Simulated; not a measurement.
# The vacancy V_F in MgF2 (P4_2/mnm) at charge +1, part 2 of 2

Aim: the structure, spin and electronic states of V_F in MgF2 (P4_2/mnm) with charge +1. The model is a cell of 96 host atoms with 1 F taken out.

Plane-wave PAW DFT, PBEsol; relaxation and single points of a defect supercell at fixed charge in a uniform background.

So far: Set-up; Geometry, PBEsol.

**3. Single point**

Level of this step: plane-wave PAW DFT, PBEsol; single point of a charged defect supercell on the structure relaxed with PBEsol; PAW set soft_1.

The relaxed structure is kept and the sampling changed to a 2×2×2 shifted mesh. This run also reports how far each state near the gap is spread.

The sampling is now a 2×2×2 shifted mesh.

File qp1.point/input.yaml:

```yaml
crystal:
  checkpoint: "../qp1.relax.run"
  host: checkpoint
total_charge: 1
basis:
  ecutwfc: 420
  xc_grid: 2
hamiltonian:
  xc: pbesol
  pseudopotentials: { kind: paw, paw: { folder: soft_1 }, xc_functional: pbe }
kpoints:
  mp_grid: { grid: [2, 2, 2], shift: [0.5, 0.5, 0.5] }
scf:
  occupations: { method: fermi_dirac, width: 0.01 }
  max_iter: 100
output:
  forces: true
  eigenvalues: true
  charged_corrections:
    epsilon: [2.03, 2.03, 2.06]
    static_epsilon: [5.73, 5.73, 4.84]
    defect_position: [0.5, 0.5, 0.651731]
  eigenstates: { localisation: true }
  populations: true
  band_densities: [{ bands: [v1, v1] }, { bands: [c1, c1] }]
  write_density: true
  write_potential: true
  volumetric_format: npy
checkpoint:
  read: "../qp1.relax.run"
  write: "../qp1.point.run"
  compress: false
  write_wavefunctions: false
  write_every: 100000
```

Started as:

```bash
> dft run input.yaml --threads 4 --pin off --max-ram 15073MiB --backend cpu --events-out ev --progress --plain --runs-dir out
```

Numbers of over 12 decimals in the logs are rounded to 6 here.

What it wrote:

```text
[...]
crystal.checkpoint: the structure is that of <dir>, a `relax` run, at its step 5: its result, under pbesol at a charge of 1 e; 95 atoms read, 0 with a starting moment; crystal.structure_sha256 for this input is
[...]
Crystal: 95 atoms, lattice volume = 1055.056 Å³
Basis set: ecut = 420 eV, 20593 PW (Γ), exchange–correlation on 150×150×180 points (8 copies of the dense FFT grid, shifted against one another)
Bands: 475, of which v1, the nominal top of the filled ones, is band 380 counted from 1 (379 counted from 0)
Symmetry: 1 space group operations
[...]
k-points: 4 of 8 (time reversal used)
[...]
SCF iter   4: F=-111777.738988 eV  HF=-111777.738988 eV  |F-HF|=2.33e-8  |Δ(HF+E_count)|=   5.00e-7  Δρ=1.67e-6  dr2=2.53e-8  ethr=1.32e-11  ⟨swp⟩=10.2  Hψ=13455  notcnv=0
SCF 1 converged in 4 iterations: F = -111777.738988 eV  dr2 = 2.53e-8
[...]
SCF converged after 4 iterations
Free energy (F): -111777.738988 eV
[...]
Internal energy: -111777.738988 eV  (E = F + TS)
E sigma→0 (E₀):  -111777.738988 eV
Fermi energy:    5.413774 eV
[...]
--- Forces (eV/Å), atoms counted from 1 ---
  atom   1  Mg    -0.00065747     0.00049254    -0.00262026
  atom   2  Mg     0.00156525     0.00214634    -0.00153883
  [... 11 atoms left out ...]
  atom  14  Mg     0.00427555     0.00360823     0.00827631
  [... 5 atoms left out ...]
  atom  20  F     -0.00110634    -0.00054362     0.00029003
  [... 3 atoms left out ...]
  atom  24  F      0.00068764    -0.00150471    -0.00002062
  [... 19 atoms left out ...]
  atom  44  F     -0.00078824     0.00122797     0.00011662
  [... 27 atoms left out ...]
  atom  72  F      0.00157609    -0.00046603    -0.00022705
  [... 6 atoms left out ...]
  atom  79  F     -0.00175578    -0.00022487     0.00006069
  [... 3 atoms left out ...]
  atom  83  F      0.00034977    -0.00124499    -0.00076777
  [... 1 atom left out ...]
  atom  85  Mg     0.00297023     0.00314186    -0.00849279
  [... 1 atom left out ...]
  atom  87  Mg     0.00277936     0.00293157    -0.00004248
  [... 1 atom left out ...]
  atom  89  F     -0.00250666    -0.00195576    -0.00039802
  [... 6 atoms left out ...]
  max |Σ_I F_I| component: 3.47e-5 eV/Å
[...]
F Makov-Payne    = n/a  (the rows are of the electrons' constant alone; dft place-levels tells what screens the charge)
[...]
--- Band table (eV) ---
[...]
[... further k-points left out ...]
--- Löwdin populations: 95 sites ---
  site symbol       q [e]
     0     Mg      8.3428
     1     Mg      8.3419
  [... 11 atoms left out ...]
    13     Mg      8.3311
  [... 5 atoms left out ...]
    19      F      7.7741
  [... 3 atoms left out ...]
    23      F      7.7741
  [... 19 atoms left out ...]
    43      F      7.7740
  [... 27 atoms left out ...]
    71      F      7.7739
  [... 6 atoms left out ...]
    78      F      7.7741
  [... 3 atoms left out ...]
    82      F      7.7741
  [... 1 atom left out ...]
    84     Mg      8.3311
  [... 1 atom left out ...]
    86     Mg      8.3292
  [... 1 atom left out ...]
    88      F      7.7694
  [... 6 atoms left out ...]
  spilling = 0.004288 (of n_electrons = 760.000000)
--- Band densities, each state counted as filled ---
  window                                       electrons  max residual (eV)  cut levels
  bands: [v1, v1]                               2.000000             1.3e-9           0
  bands: [c1, c1]                               2.000000             2.6e-4           0
```

Run time: 2.7 min. Hardware: 4 threads of Arm Neoverse V2, shared host; peak memory 8 GiB.

Reading the cycles: dr2 is the Hartree energy of the density residual (eV), the measure of convergence; HF is the Harris–Foulkes estimate of the energy, which meets the free energy F at convergence.

Under PBEsol at a 2×2×2 shifted mesh the largest force component on this structure is 0.01 eV/Å.

States next to the filling edge at the first k-point, on the run's own zero (eigenstates.tsv). The participation number counts the atoms that a state is spread over, of 95; bands count from 0.

```csv
spin,band,energy (eV),occupation,participation,largest share on,share
both,374,1.848,2.00,36.0,F81,0.08
both,375,1.852,2.00,32.6,F45,0.06
both,376,1.865,2.00,23.6,F78,0.13
both,377,1.896,2.00,34.9,F54,0.06
both,378,1.959,2.00,40.1,F21,0.08
both,379,2.141,2.00,52.2,F21,0.04
both,380,8.687,0.00,25.6,Mg14,0.09
both,381,9.802,0.00,55.9,Mg85,0.06
both,382,10.764,0.00,84.8,Mg85,0.02
both,383,11.020,0.00,52.4,Mg14,0.04
both,384,11.077,0.00,68.3,F45,0.02
```

Under PBEsol at the first k-point of a 2×2×2 shifted mesh, the highest filled state is spread over 52 of 95 atoms, and the lowest empty one, 6.55 eV above it, is spread over 26 of 95 atoms.

Valence electrons by atom (Löwdin), nearest atoms first, with the excess over far atoms of the same element, which can also hold differences between inequivalent host sites (the log counts sites from 0):

```csv
atom,distance from the centre (Å),electrons,excess
Mg87,2.24,8.329,-0.013
Mg85,2.25,8.331,-0.011
Mg14,2.26,8.331,-0.011
F89,2.43,7.769,-0.006
F79,2.72,7.774,-0.001
F83,2.72,7.774,-0.001
F20,2.72,7.774,-0.001
F24,2.72,7.774,-0.001
```

Smooth density of the highest filled band in the ac plane at fractional y = 0.500, through the centre, with atoms of F and Mg within 0.45 Å of it.

Ten steps, logarithmic in the rise over the least value, from '0' (0.00 × 1e-2 Å⁻³) to '9' (4.73 × 1e-2 Å⁻³), each cell a mean:
```
0000011100000000000022100000000
0000014420000000000025641001221
2100025531000120000024653001366
9741014531000134310014663000258
3652000121000000321000232000001
0122000000000000000000000000100
0000000000000000000000100001343
5210000232000000000000232001378
9852000356310000000000256300136
3653100355310000000001356310000
0111000024310000000000124410000
0000010000100000000000000100000
0000244310000000000023210000000
0000158852000000000025641001331
3200268974101341000035652002477
9841148962000256530013541000369
3763002453100011542000111000012
0122000111000000011000000000000
0000000100002320000001221002342
5410002342002586310002565201478
9852001477310368963001489730158
2553002576420011564101589741001
0011000256310000011100257730000
0000000012210000000000012331000
```
Columns run along a (11.1 Å), rows up along c (13.1 Å). Atoms in or near the plane, at fractional coordinates: F at (0.28, 0.12), F at (0.28, 0.63), Mg at (0.00, 0.00), F at (0.00, 0.35), F at (0.22, 0.37), F at (0.00, 0.15), Mg at (0.00, 0.50), F at (0.00, 0.85), F at (0.23, 0.87), F at (0.00, 0.65), F at (0.78, 0.12), F at (0.77, 0.62), Mg at (0.50, 0.00), F at (0.50, 0.34) and more.

Smooth density of the lowest empty band in the ac plane at fractional y = 0.500, through the centre, with atoms of F and Mg within 0.45 Å of it.

Values in units of 1e-2 Å⁻³, 13 rows by 16 columns, each cell a mean:
```
0.1 0.2 0.3 0.1 0.1 0.2 0.3 0.5 0.3 0.1 0.0 0.0 0.0 0.0 0.0 0.0
0.3 0.1 0.1 1.4 2.4 0.3 0.2 1.6 1.0 0.4 0.1 0.4 0.1 0.0 0.0 0.1
0.3 0.0 0.1 0.2 0.4 1.5 2.8 3.7 6.6 0.3 0.2 0.1 0.0 0.0 0.1 0.0
0.0 0.1 0.1 0.1 0.6 2.4 5.8 7.5 5.2 2.2 0.5 0.1 0.1 0.1 0.0 0.0
0.5 0.1 0.2 0.2 1.7 1.4 4.1 7.8 8.7 6.6 2.3 1.1 1.6 0.2 0.1 0.3
0.0 0.0 0.1 0.2 0.4 1.0 1.0 4.6 6.9 5.6 3.1 0.9 1.4 0.2 0.3 0.1
0.1 0.0 0.0 0.1 0.1 0.1 0.2 0.6 1.5 2.0 0.9 0.5 0.3 0.1 0.2 0.1
0.0 0.0 0.0 0.1 0.0 0.1 0.0 0.2 0.3 0.2 0.8 2.9 0.1 0.1 0.0 0.1
0.2 0.0 0.0 0.0 0.0 0.0 0.0 0.3 0.7 0.1 0.1 0.2 0.3 0.2 0.1 0.4
0.0 0.0 0.0 0.0 0.0 0.0 0.0 0.0 0.0 0.0 0.1 0.1 0.2 0.2 0.1 0.0
0.2 0.0 0.0 0.0 0.0 0.0 0.0 0.1 0.1 0.0 0.0 0.0 0.0 0.0 0.0 0.3
0.3 0.0 0.0 0.0 0.3 0.1 0.0 0.1 0.2 0.0 0.0 0.0 0.1 0.0 0.0 0.0
0.1 0.2 0.1 0.1 0.1 0.1 0.1 0.1 0.1 0.0 0.0 0.0 0.0 0.0 0.0 0.1
```
Columns run along a (11.1 Å), rows up along c (13.1 Å). Atoms in or near the plane, at fractional coordinates: F at (0.28, 0.12), F at (0.28, 0.63), Mg at (0.00, 0.00), F at (0.00, 0.35), F at (0.22, 0.37), F at (0.00, 0.15), Mg at (0.00, 0.50), F at (0.00, 0.85), F at (0.23, 0.87), F at (0.00, 0.65), F at (0.78, 0.12), F at (0.77, 0.62), Mg at (0.50, 0.00), F at (0.50, 0.34) and more.

Electrostatic potential energy in the ac plane at fractional y = 0.500, through the centre, with atoms of F and Mg within 0.45 Å of it. With pseudopotentials it is smooth inside the atoms' cores, unlike the true potential.

Ten even steps from '_' (-47 eV) to '@' (11 eV), each cell a mean:
```
____==%%@@@@@@@@@@@@@@@@@@%%==____..**%%@@@@@@@@@@@@@@@@@@##::
**++**%%%%++==**@@@@@@@@@@@@%%##++++##%%##==**%%@@@@@@@@@@%%%%
++%%%%@@@@**::..==%%@@@@@@##==++##%%%%@@%%--..--##@@@@@@%%==--
__--%%@@@@@@##==--**@@@@@@##::__::##@@@@@@%%++--++@@@@@@@@**..
==--**@@@@@@@@@@@@@@@@@@@@@@##--::==%%@@@@@@@@@@@@@@@@%%%%@@##
@@%%@@@@@@@@@@@@@@@@@@@@@@@@@@@@%%%%@@@@@@@@@@@@@@@@@@@@@@@@@@
@@@@@@@@@@@@@@@@@@@@@@@@@@@@@@@@@@@@@@@@@@@@@@@@@@@@@@@@@@%%##
--##@@%%%%@@@@%%%%@@@@@@@@@@@@@@@@@@@@@@@@@@%%%%@@@@@@@@@@==..
..::##@@@@@@%%==::--##@@@@@@@@@@@@@@@@@@@@%%==::--##@@@@@@##--
**++##@@@@@@@@##--..--%%@@%%%%%%@@@@@@@@@@@@%%--..--##%%%%%%%%
++%%@@@@@@@@@@@@@@##**%%%%**++**%%@@@@@@@@@@@@@@##**%%%%**--::
__::##@@@@@@@@@@@@@@@@@@%%==____--##%%@@@@@@@@@@@@@@@@@@##::__
____--%%@@@@@@@@@@@@@@@@@@##::____::##%%%%%%@@@@@@@@@@@@@@##::
**++**%%%%++==**@@@@@@@@@@@@##==::::**%%++::--##@@@@@@@@@@%%%%
++%%%%@@@@++::..==@@@@@@@@##==++##%%%%%%%%--..::##@@@@@@%%==--
..--%%@@@@@@##====##@@@@@@##::__::**@@@@@@@@##++##@@@@@@@@**..
==--##@@@@@@@@@@@@@@@@%%%%@@##==::==%%@@@@@@@@@@@@@@@@%%%%@@##
@@%%@@@@@@@@@@@@@@@@@@@@@@@@@@@@%%%%@@@@@@@@@@@@@@@@@@@@@@@@@@
@@@@@@@@@@@@@@@@@@@@@@@@@@%%%%%%@@@@@@@@@@@@@@@@@@@@@@@@@@####
--##@@%%%%@@@@%%@@@@@@@@@@**::::++%%@@%%@@@@%%%%@@@@@@@@%%==..
..::##@@@@@@##----**@@@@@@%%==....++@@@@@@@@++::--##@@@@@@##::
**++##@@@@@@@@**::::++%%%%%%%%**==++%%@@@@@@%%==..::##%%%%%%%%
++%%@@@@@@@@@@@@%%****%%%%++--==##%%@@@@@@@@@@@@##**##%%**--::
__::##@@@@@@@@@@@@@@@@@@%%==____..++%%@@@@@@@@@@@@@@@@@@##..__
```
Columns run along a (11.1 Å; values clipped at the 3rd and 97th percentile), rows up along c (13.1 Å). Atoms in or near the plane, at fractional coordinates: F at (0.28, 0.12), F at (0.28, 0.63), Mg at (0.00, 0.00), F at (0.00, 0.35), F at (0.22, 0.37), F at (0.00, 0.15), Mg at (0.00, 0.50), F at (0.00, 0.85), F at (0.23, 0.87), F at (0.00, 0.65), F at (0.78, 0.12), F at (0.77, 0.62), Mg at (0.50, 0.00), F at (0.50, 0.34) and more.

From the caveats of place-levels on the PBEsol run of this state at a 2×2×2 shifted mesh, each cut to its opening words:

- charge +1: its alignment with the host at atomic sites is doubtful: the mean over the far sites moves by +0.0741 eV from their farther parts to their nearer, more than [...]
- charge +1: its displacements don't fall off away from the defect: farther atoms stand 0.028 Å off the host's places

**4. Results**

| Property | Result |
| --- | --- |
| charge | +1 |
| total moment | none, the run has no spin polarisation |
| energy gained in the first finished relaxation of this state as set up | 2.46 eV, from the randomly displaced start |
| largest displacement from the ideal sites | 0.26 Å |
| atoms nearest to the centre | Mg 2.24, Mg 2.25, Mg 2.26, F 2.43, F 2.72, F 2.72, F 2.72, F 2.72, F 2.76, F 2.76, F 2.76, F 2.77 Å |
| correction by place-levels, image charge and alignment (PBEsol) | 0.29 eV |
| highest filled state at the first k-point | spread over 52 of 95 atoms |
| lowest empty state at the first k-point | 6.55 eV above it, spread over 26 of 95 atoms |

**Reading.** At charge +1 the cell relaxes by 2.46 eV from its start (a figure that depends in part on that start) in its first finished relaxation; after the last one (PBEsol) atoms stand up to 0.26 Å from the ideal sites; at the first k-point the highest filled state is spread over 52 of 95 atoms and the lowest empty one lies 6.55 eV above it. place-levels (PBEsol) holds charge +1 at 0 μB, and puts (+1/0) at 5.31 eV above the valence top, with a gap of 6.89 eV. The energy fell by 2.460 eV from the randomly displaced start; against the sites as typed, Mg85 ends farthest off, by 0.26 Å, once the mean shift is taken out. Against a neutral run at the same places, place-levels reads the difference in charge as narrow (1.51 Å where it is widest against the cell, wide from 1.55 Å); the carrier so read can be that of either run. Limits: PBEsol makes the gap too small and tends to spread out bound carriers.

[Logs are printed without paths, hosts, clocks, repeated set-up lines and the standing remarks that a program may print on its own settings, such as how far it seeks lower states.]

[Hosts, paths, dates, database ids (printed as entryN), source tags and the programs' standing remarks are cut or masked in the printed files.]

[A defect's name tells the site on which it was built; relaxed atoms can leave that site.]

[For some hosts the program warned that the k-mesh of the response run may be too coarse for force constants and the static dielectric constant; such warnings are not shown here.]
